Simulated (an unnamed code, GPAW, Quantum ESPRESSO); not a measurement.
# Bands by layer and vacuum level of bilayer T-SnBr2, part 3 of 7

Aim: the bands that angle-resolved photoemission would see on bilayer T-SnBr2, and the vacuum level. Spin–orbit coupling is left out of the bands unless a step names it.

unnamed code, Quantum ESPRESSO 7.5 and GPAW 26.7.0; DFT, LDA, plane-wave PAW, default files, scalar-relativistic (the session's first sound run).

So far, gap on the k-mesh (eV): step 2 (the crystal that the slab is cut from) 1.75.

**4. Layer-resolved bands, DOS and potential (continued)**

Share of each shell in the spectrum's area (%), by photon energy:

```csv
shell,21.2 eV,40.8 eV,1486.7 eV,5950 eV
Br 4s,0.0,5.4,11.5,32.4
Br 4p,97.9,42.9,19.6,21.2
Sn 5s,0.0,1.0,2.8,9.6
Sn 5p,2.1,1.0,1.2,2.4
Sn 4d,0.0,49.6,64.9,34.4
```

Cross sections used, in Mb an electron:

```csv
shell,21.2 eV,40.8 eV,1486.7 eV,5950 eV
Br 4s,-,0.062,0.0013,7.8e-5
Br 4p,3.2,0.20,8.7e-4,2.4e-5
Sn 5s,0.0091,0.048,6.1e-4,4.4e-5
Sn 5p,0.64,0.081,3.7e-4,1.7e-5
Sn 4d,-,1.2,0.0037,5.0e-5
```

Regions along c: top from 14.5 to 20.8 Å, middle from 10.4 to 14.5 Å.

States with weight above 0.08 nearest the zero at K of the zone, within the window kept, -6.9 to 6.0 eV (levels that the program groups as degenerate share a row):

```csv
E (eV),"weight, total","weight, top","weight, middle"
-4.11,2.00,0.48,1.03
-3.62,2.00,0.76,0.47
-3.60,1.00,0.26,0.49
-3.13,1.00,0.29,0.41
-2.33,2.00,0.71,0.58
-1.65,2.00,0.52,0.96
-0.52,1.00,0.33,0.35
0.00,1.00,0.29,0.41
3.62,2.00,0.77,0.46
4.06,1.00,0.29,0.41
```

States with weight above 0.08 nearest the zero at Γ of the zone, within the window kept, -6.9 to 6.0 eV (levels that the program groups as degenerate share a row):

```csv
E (eV),"weight, total","weight, top","weight, middle"
-2.48,1.00,0.21,0.58
-2.41,2.00,0.15,1.70
-2.16,2.00,0.76,0.48
-2.10,2.00,0.96,0.08
-1.98,2.00,0.38,1.25
-1.71,1.00,0.40,0.21
-1.27,1.00,0.41,0.18
-0.49,1.00,0.26,0.48
1.45,1.00,0.32,0.36
1.69,1.00,0.30,0.40
```

States with weight above 0.08 nearest the zero at M of the zone, within the window kept, -6.9 to 6.0 eV (levels that the program groups as degenerate share a row):

```csv
E (eV),"weight, total","weight, top","weight, middle"
-3.04,1.00,0.35,0.30
-2.61,1.00,0.37,0.26
-2.19,1.00,0.34,0.32
-2.09,1.00,0.30,0.39
-1.93,1.00,0.36,0.28
-1.81,1.00,0.23,0.53
-0.70,1.00,0.30,0.40
-0.60,1.00,0.31,0.38
2.55,1.00,0.35,0.30
2.76,1.00,0.30,0.40
```

The largest force component on a free atom is 0.070 eV/Å. The relaxation held a dispersion term that this run leaves out, so the two needn't agree; the term doesn't enter the levels.

**5. The same cell in Quantum ESPRESSO**

This step: DFT, LDA, plane waves, ultrasoft GBRV pseudopotentials, scalar-relativistic (Quantum ESPRESSO 7.5).

The main run's cell is run in Quantum ESPRESSO, with other potentials, to see which digits hang on the program.

The input, scf.in:

```
&control
  calculation = 'scf'
  prefix = 'pes'
  outdir = './tmp'
  pseudo_dir = './pp'
  tprnfor = .true.
/
&system
  ibrav = 0
  nat = 6
  ntyp = 2
  ecutwfc = 40.0
  ecutrho = 200.0
  occupations = 'smearing'
  nbnd = 40
  smearing = 'fd'
  degauss = 0.00147
/
&electrons
  conv_thr = 3.6e-08
  mixing_beta = 0.3
  electron_maxstep = 120
  mixing_mode = 'local-TF'
/
ATOMIC_SPECIES
Br 79.9040 br_lda_v1.4.uspp.F.UPF
Sn 118.7100 sn_lda_v1.4.uspp.F.UPF
CELL_PARAMETERS angstrom
 4.329809838 0.000000000 0.000000000
 -2.164904919 3.749725313 0.000000000
 0.000000000 0.000000000 24.905507494
ATOMIC_POSITIONS crystal
Br 0.333333333 0.666666667 0.675628366
Sn 0.000000000 0.000000000 0.612620571
Br 0.666666667 0.333333333 0.549715015
Br 0.333333333 0.666666667 0.450284986
Sn -0.000000000 -0.000000000 0.387379429
Br 0.666666667 0.333333333 0.324371634
K_POINTS automatic
6 6 1 0 0 0
```

On the command line:

```bash
OMP_NUM_THREADS=1 mpirun -n 4 pw.x -nk 4 -in scf.in > scf.out
```

Numbers of over 12 decimals in the logs are rounded to 6 here.

What it wrote:

```text
Program PWSCF v.7.5 starts

     This program is part of the open-source Quantum ESPRESSO suite
     for quantum simulation of materials; please cite
         "P. Giannozzi et al., J. Phys.:Condens. Matter 21 395502 (2009);
         "P. Giannozzi et al., J. Phys.:Condens. Matter 29 465901 (2017);
         "P. Giannozzi et al., J. Chem. Phys. 152 154105 (2020);
          URL
     in publications or presentations arising from this work. More details at

     Parallel version (MPI & OpenMP), running on       4 processor cores
     Number of MPI processes:                 4
     Threads/MPI process:                     1

     MPI processes distributed on     1 nodes
     109674 MiB available memory on the printing compute node when the environment starts

     Current dimensions of program PWSCF are:
     Max number of different atomic species (ntypx) = 10
     Max number of k-points (npk) =  40000
     Max angular momentum in pseudopotentials (lmaxx) =  4
     Message from routine setup:
     using ibrav=0 with symmetry is DISCOURAGED, use correct ibrav instead

     K-points division:     npool     =       4
     Subspace diagonalization in iterative solution of the eigenvalue problem:
     a serial algorithm will be used

     G-vector sticks info
     --------------------
     sticks:   dense  smooth     PW     G-vecs:    dense   smooth      PW
     Sum         925     745    211               130459    93489   14725

     Using Slab Decomposition

     bravais-lattice index     =            0
     lattice parameter (alat)  =       8.1822  a.u.
     unit-cell volume          =    2728.7282 (a.u.)^3
     number of atoms/cell      =            6
     number of atomic types    =            2
     number of electrons       =        56.00
     number of Kohn-Sham states=           40
     kinetic-energy cutoff     =      40.0000  Ry
     charge density cutoff     =     200.0000  Ry
     scf convergence threshold =      3.6E-08
     mixing beta               =       0.3000
     number of iterations used =            8  local-TF  mixing
     Exchange-correlation=  SLA  PZ   NOGX NOGC
                           (   1   1   0   0   0   0   0)

     celldm(1)=   8.182155  celldm(2)=   0.000000  celldm(3)=   0.000000
     celldm(4)=   0.000000  celldm(5)=   0.000000  celldm(6)=   0.000000

     crystal axes: (cart. coord. in units of alat)
               a(1) = (   1.000000   0.000000   0.000000 )
               a(2) = (  -0.500000   0.866025   0.000000 )
               a(3) = (   0.000000   0.000000   5.752102 )

     reciprocal axes: (cart. coord. in units 2 pi/alat)
               b(1) = (  1.000000  0.577350 -0.000000 )
               b(2) = (  0.000000  1.154701  0.000000 )
               b(3) = (  0.000000 -0.000000  0.173849 )

     PseudoPot. # 1 for Br read from file:
     ./pp/br_lda_v1.4.uspp.F.UPF
     Pseudo is Ultrasoft + core correction, Zval =  7.0
     Generated by new atomic code, or converted to UPF format
     Using radial grid of  879 points,  6 beta functions with:
                l(1) =   0
                l(2) =   0
                l(3) =   1
                l(4) =   1
                l(5) =   2
                l(6) =   2
     Q(r) pseudized with  8 coefficients,  rinner =    1.100   1.100   1.100
                                                       1.100   1.100

     PseudoPot. # 2 for Sn read from file:
     ./pp/sn_lda_v1.4.uspp.F.UPF
     Pseudo is Ultrasoft + core correction, Zval = 14.0
     Generated by new atomic code, or converted to UPF format
     Using radial grid of  891 points,  6 beta functions with:
                l(1) =   0
                l(2) =   0
                l(3) =   1
                l(4) =   1
                l(5) =   2
                l(6) =   2
     Q(r) pseudized with  8 coefficients,  rinner =    1.350   1.350   1.350
                                                       1.350   1.350

     atomic species   valence    mass     pseudopotential
     Br                7.00    79.90400     Br( 1.00)
     Sn               14.00   118.71000     Sn( 1.00)

     12 Sym. Ops., with inversion, found

   Cartesian axes

     site n.     atom                  positions (alat units)
         1        Br     tau(   1) = (  -0.0000000   0.5773503   3.8862832  )
         2        Sn     tau(   2) = (   0.0000000   0.0000000   3.5238560  )
         3        Br     tau(   3) = (   0.5000000   0.2886751   3.1620168  )
         4        Br     tau(   4) = (  -0.0000000   0.5773503   2.5900851  )
         5        Sn     tau(   5) = (   0.0000000   0.0000000   2.2282460  )
         6        Br     tau(   6) = (   0.5000000   0.2886751   1.8658187  )

     number of k points=     7  Fermi-Dirac smearing, width (Ry)=  0.0015
                       cart. coord. in units 2pi/alat
        k(    1) = (   0.0000000   0.0000000   0.0000000), wk =   0.0555556
        k(    2) = (   0.0000000   0.1924501   0.0000000), wk =   0.3333333
        k(    3) = (   0.0000000   0.3849002   0.0000000), wk =   0.3333333
        k(    4) = (   0.0000000  -0.5773503   0.0000000), wk =   0.1666667
        k(    5) = (   0.1666667   0.2886751   0.0000000), wk =   0.3333333
        k(    6) = (   0.1666667   0.4811252   0.0000000), wk =   0.6666667
        k(    7) = (   0.3333333   0.5773503   0.0000000), wk =   0.1111111

     Dense  grid:   130459 G-vectors     FFT dimensions: (  40,  40, 216)

     Smooth grid:    93489 G-vectors     FFT dimensions: (  36,  36, 192)

     Initial potential from superposition of free atoms

     starting charge      53.9999, renormalised to      56.0000

     negative rho (up, down):  3.759E-04 0.000E+00
     Starting wfcs are   34 randomized atomic wfcs +    6 random wfcs

     Self-consistent Calculation

     iteration #  1     ecut=    40.00 Ry     beta= 0.30
     Davidson diagonalization with overlap
     ethr =  1.00E-02,  avg # of iterations =  8.1

     Threshold (ethr) on eigenvalues was too large:
     Diagonalizing with lowered threshold

     Davidson diagonalization with overlap
     ethr =  9.83E-04,  avg # of iterations =  1.7

     negative rho (up, down):  2.737E-04 0.000E+00

     total energy              =    -504.48897831 Ry
     estimated scf accuracy    <       0.63067540 Ry

     iteration #  2     ecut=    40.00 Ry     beta= 0.30
[...]
estimated scf accuracy    <       0.01201696 Ry

     iteration #  5     ecut=    40.00 Ry     beta= 0.30
     Davidson diagonalization with overlap
     ethr =  2.15E-05,  avg # of iterations =  3.0

     negative rho (up, down):  5.507E-03 0.000E+00

     total energy              =    -504.31685043 Ry
     estimated scf accuracy    <       0.00188978 Ry

     iteration #  6     ecut=    40.00 Ry     beta= 0.30
     Davidson diagonalization with overlap
     ethr =  3.37E-06,  avg # of iterations =  5.6

     negative rho (up, down):  5.955E-03 0.000E+00

     total energy              =    -504.31702639 Ry
     estimated scf accuracy    <       0.00097502 Ry

     iteration #  7     ecut=    40.00 Ry     beta= 0.30
     Davidson diagonalization with overlap
     ethr =  1.74E-06,  avg # of iterations =  2.1

     negative rho (up, down):  5.740E-03 0.000E+00

     total energy              =    -504.31754716 Ry
     estimated scf accuracy    <       0.00051926 Ry

     iteration #  8     ecut=    40.00 Ry     beta= 0.30
     Davidson diagonalization with overlap
     ethr =  9.27E-07,  avg # of iterations =  1.0

     negative rho (up, down):  3.166E-03 0.000E+00

     total energy              =    -504.31705371 Ry
     estimated scf accuracy    <       0.00054044 Ry

     iteration #  9     ecut=    40.00 Ry     beta= 0.30
     Davidson diagonalization with overlap
     ethr =  9.27E-07,  avg # of iterations =  6.9

     negative rho (up, down):  2.681E-03 0.000E+00

     total energy              =    -504.31722831 Ry
     estimated scf accuracy    <       0.00057298 Ry

     iteration # 10     ecut=    40.00 Ry     beta= 0.30
     Davidson diagonalization with overlap
     ethr =  9.27E-07,  avg # of iterations =  2.3

     negative rho (up, down):  1.119E-03 0.000E+00

     total energy              =    -504.31721710 Ry
     estimated scf accuracy    <       0.00007718 Ry

     iteration # 11     ecut=    40.00 Ry     beta= 0.30
     Davidson diagonalization with overlap
     ethr =  1.38E-07,  avg # of iterations =  6.6

     negative rho (up, down):  6.088E-04 0.000E+00

     total energy              =    -504.31723375 Ry
     estimated scf accuracy    <       0.00000238 Ry

     iteration # 12     ecut=    40.00 Ry     beta= 0.30
     Davidson diagonalization with overlap
     ethr =  4.25E-09,  avg # of iterations =  2.7

     negative rho (up, down):  1.831E-04 0.000E+00

     total energy              =    -504.31723176 Ry
     estimated scf accuracy    <       0.00000083 Ry

     iteration # 13     ecut=    40.00 Ry     beta= 0.30
     Davidson diagonalization with overlap
     ethr =  1.48E-09,  avg # of iterations =  4.6

     negative rho (up, down):  9.963E-05 0.000E+00

     total energy              =    -504.31723178 Ry
     estimated scf accuracy    <       0.00000056 Ry

     iteration # 14     ecut=    40.00 Ry     beta= 0.30
     Davidson diagonalization with overlap
     ethr =  1.01E-09,  avg # of iterations =  2.0

     negative rho (up, down):  7.361E-05 0.000E+00

     total energy              =    -504.31723170 Ry
     estimated scf accuracy    <       0.00000013 Ry

     iteration # 15     ecut=    40.00 Ry     beta= 0.30
     Davidson diagonalization with overlap
     ethr =  2.35E-10,  avg # of iterations =  3.0

     negative rho (up, down):  7.060E-05 0.000E+00

     End of self-consistent calculation

          k = 0.0000 0.0000 0.0000 ( 11633 PWs)   bands (ev):

   -22.0618 -22.0618 -22.0618 -22.0618 -22.0618 -22.0617 -22.0462 -22.0462
   -22.0462 -22.0462 -16.2056 -15.9580 -15.6912 -15.4944  -7.5874  -7.4377
    -3.7324  -3.6560  -3.6560  -3.4132  -3.4132  -3.3498  -3.3498  -3.2272
    -3.2272  -2.9569  -2.5235  -1.7442   0.1981   0.4341   1.7979   1.7979
     2.0262   2.0262   4.3365   4.4206   5.1231   5.8516   6.2251   6.2381

          k = 0.0000 0.1925 0.0000 ( 11646 PWs)   bands (ev):

   -22.0674 -22.0673 -22.0613 -22.0613 -22.0598 -22.0597 -22.0465 -22.0464
   -22.0438 -22.0438 -16.1138 -15.8853 -15.6421 -15.4717  -7.6640  -7.6084
    -4.5741  -4.1214  -3.9927  -3.8852  -3.7386  -3.6564  -3.3114  -3.2973
    -3.0803  -2.7882  -1.9126  -1.7212   0.7994   1.0274   1.7464   2.0799
     2.1035   2.3310   4.6549   4.7079   5.1652   5.4364   5.5897   6.2739

          k = 0.0000 0.3849 0.0000 ( 11660 PWs)   bands (ev):

   -22.0784 -22.0781 -22.0611 -22.0611 -22.0569 -22.0568 -22.0461 -22.0461
   -22.0381 -22.0381 -15.8943 -15.7237 -15.5497 -15.4525  -7.9933  -7.9036
    -5.4079  -4.8807  -4.4189  -4.3564  -4.1339  -3.8363  -3.3887  -3.2679
    -3.0483  -3.0081  -2.0224  -1.5841   1.1367   1.4724   2.5324   2.6765
     2.8143   2.9588   4.2904   5.0374   5.3855   5.4578   6.1410   6.3400

          k = 0.0000-0.5774 0.0000 ( 11686 PWs)   bands (ev):

   -22.0839 -22.0836 -22.0613 -22.0612 -22.0562 -22.0561 -22.0453 -22.0452
[...]
k = 0.1667 0.2887 0.0000 ( 11646 PWs)   bands (ev):

[...]
k = 0.1667 0.4811 0.0000 ( 11672 PWs)   bands (ev):

[...]
-5.5157  -5.0441  -4.9299  -4.7091  -4.2982  -4.1134  -3.6003  -3.4225
    -3.0461  -2.9142  -1.7390  -1.5546   1.7870   1.9592   2.5778   2.7253
     2.9365   3.2260   4.4697   5.2923   5.7947   6.0181   6.1885   6.6873

          k = 0.3333 0.5774 0.0000 ( 11700 PWs)   bands (ev):

   -22.0730 -22.0730 -22.0727 -22.0727 -22.0533 -22.0531 -22.0416 -22.0416
   -22.0415 -22.0415 -15.6025 -15.6025 -15.5133 -15.5133  -8.1990  -8.1030
    -5.3611  -5.3611  -4.8693  -4.8693  -4.8483  -4.3867  -3.5753  -3.5753
    -2.8948  -2.8948  -1.7674  -1.2499   2.3688   2.3688   2.8046   2.8706
     2.8706   3.0405   5.1989   5.9006   5.9006   6.1129   6.3714   6.3715

     the Fermi energy is    -0.2509 ev

!    total energy              =    -504.31723174 Ry
     estimated scf accuracy    <       0.00000003 Ry
     smearing contrib. (-TS)   =      -0.00000000 Ry
     internal energy E=F+TS    =    -504.31723174 Ry

     The total energy is F=E-TS. E is the sum of the following terms:
     one-electron contribution =   -1934.12639057 Ry
     hartree contribution      =     984.01789508 Ry
     xc contribution           =    -187.98877309 Ry
     ewald contribution        =     633.78003683 Ry

     convergence has been achieved in  15 iterations

     negative rho (up, down):  7.060E-05 0.000E+00

     Forces acting on atoms (cartesian axes, Ry/au):

     atom    1 type  1   force =     0.00000000    0.00000000    0.00291147
     atom    2 type  2   force =     0.00000000   -0.00000000    0.00203900
     atom    3 type  1   force =     0.00000000    0.00000000    0.00091594
     atom    4 type  1   force =     0.00000000    0.00000000   -0.00091594
     atom    5 type  2   force =     0.00000000    0.00000000   -0.00203900
     atom    6 type  1   force =    -0.00000000   -0.00000000   -0.00291147

     Total force =     0.005191     Total SCF correction =     0.000173

     XML data file, charge density, pseudopotentials, collected wavefunctions

     Called by init_run:

     Called by electrons:

     Called by c_bands:

     Called by *egterg:

     Called by h_psi:

     General routines

     Parallel routines

=------------------------------------------------------------------------------=
   JOB DONE.
=------------------------------------------------------------------------------=
```

This step gave:

```yaml
free_energy: -6861.5855 eV
fermi_energy: -0.2509 eV
gap_on_the_k_mesh: 1.448 eV
```

**6. Quantum ESPRESSO: planar potential**

pp.x writes the bare plus Hartree potential and average.x takes its planar mean, whose flat part in the vacuum is the vacuum level.

The input, pp.in:

```
&inputpp
  prefix = 'pes'
  outdir = './tmp'
  filplot = 'v.dat'
  plot_num = 11
/
```

The input, average.in:

```
1
v.dat
1.0
400
3
3.779
```

On the command line:

```bash
OMP_NUM_THREADS=1 pp.x -in pp.in > pp.out
OMP_NUM_THREADS=1 average.x < average.in > average.out
```

What it wrote:

```text
[banner, memory and clock lines left out]
Program POST-PROC v.7.5 starts

          URL

     ./tmp/pes.save/

     IMPORTANT: XC functional enforced from input :
     Exchange-correlation= PZ
                           (   1   1   0   0   0   0   0)
     Any further DFT definition will be discarded
     Please, verify this is what you really want

     G-vector sticks info

     negative rho (up, down):  7.060E-05 0.000E+00

     Calling punch_plot, plot_num =  11
     Writing data to file  v.dat
     Message from routine chdens:
     namelist plot not found or invalid, exiting
```

Numbers from this step:

* ionisation potential, upper face: 6.193 eV
* upper vacuum level less the lowest empty level (Kohn–Sham affinity): 4.745 eV
* ionisation potential, lower face: 6.193 eV

The planar mean, electrostatic potential oscillates, so the rows of the table below give means over windows of 1 Å about each position, cut where the curve ends. Its maxima inside the range that stand out by 2 % of the span (Å: eV): 8.0: 7.14, 11.2: 7.07, 12.5: 4.77, 13.7: 7.07, 16.9: 7.14. Its minima: 7.5: 1.46, 9.7: -7.47, 11.8: 1.35, 13.1: 1.35, 15.3: -7.47, 17.4: 1.46.

From the valence-band maximum. The planar mean, electrostatic potential by z; means over each step:

```csv
z (Å),"planar mean, electrostatic potential (eV)"
0,6.19
1,6.19
2,6.19
3,6.19
4,6.19
5,6.19
6,6.12
7,4.52
8,4.32
9,-3.40
10,-5.23
11,3.17
12,3.28
13,3.31
14,2.50
15,-5.68
16,-2.65
17,4.38
18,4.92
19,6.14
20,6.19
21,6.19
22,6.19
23,6.19
24,6.19
```

(Continued in part 4 of 7.)

[Logs are printed without paths, hosts, clocks, repeated set-up lines and the standing remarks that a program may print on its own settings, such as how far it seeks lower states.]

[Hosts, paths, dates, database ids (printed as entryN), source tags and the programs' standing remarks are cut or masked in the printed files.]

[Maps of the electrostatic potential energy from the unnamed code leave out the sawtooth potential of an applied field or a dipole correction, so their vacuum need not be flat; work functions include it.]
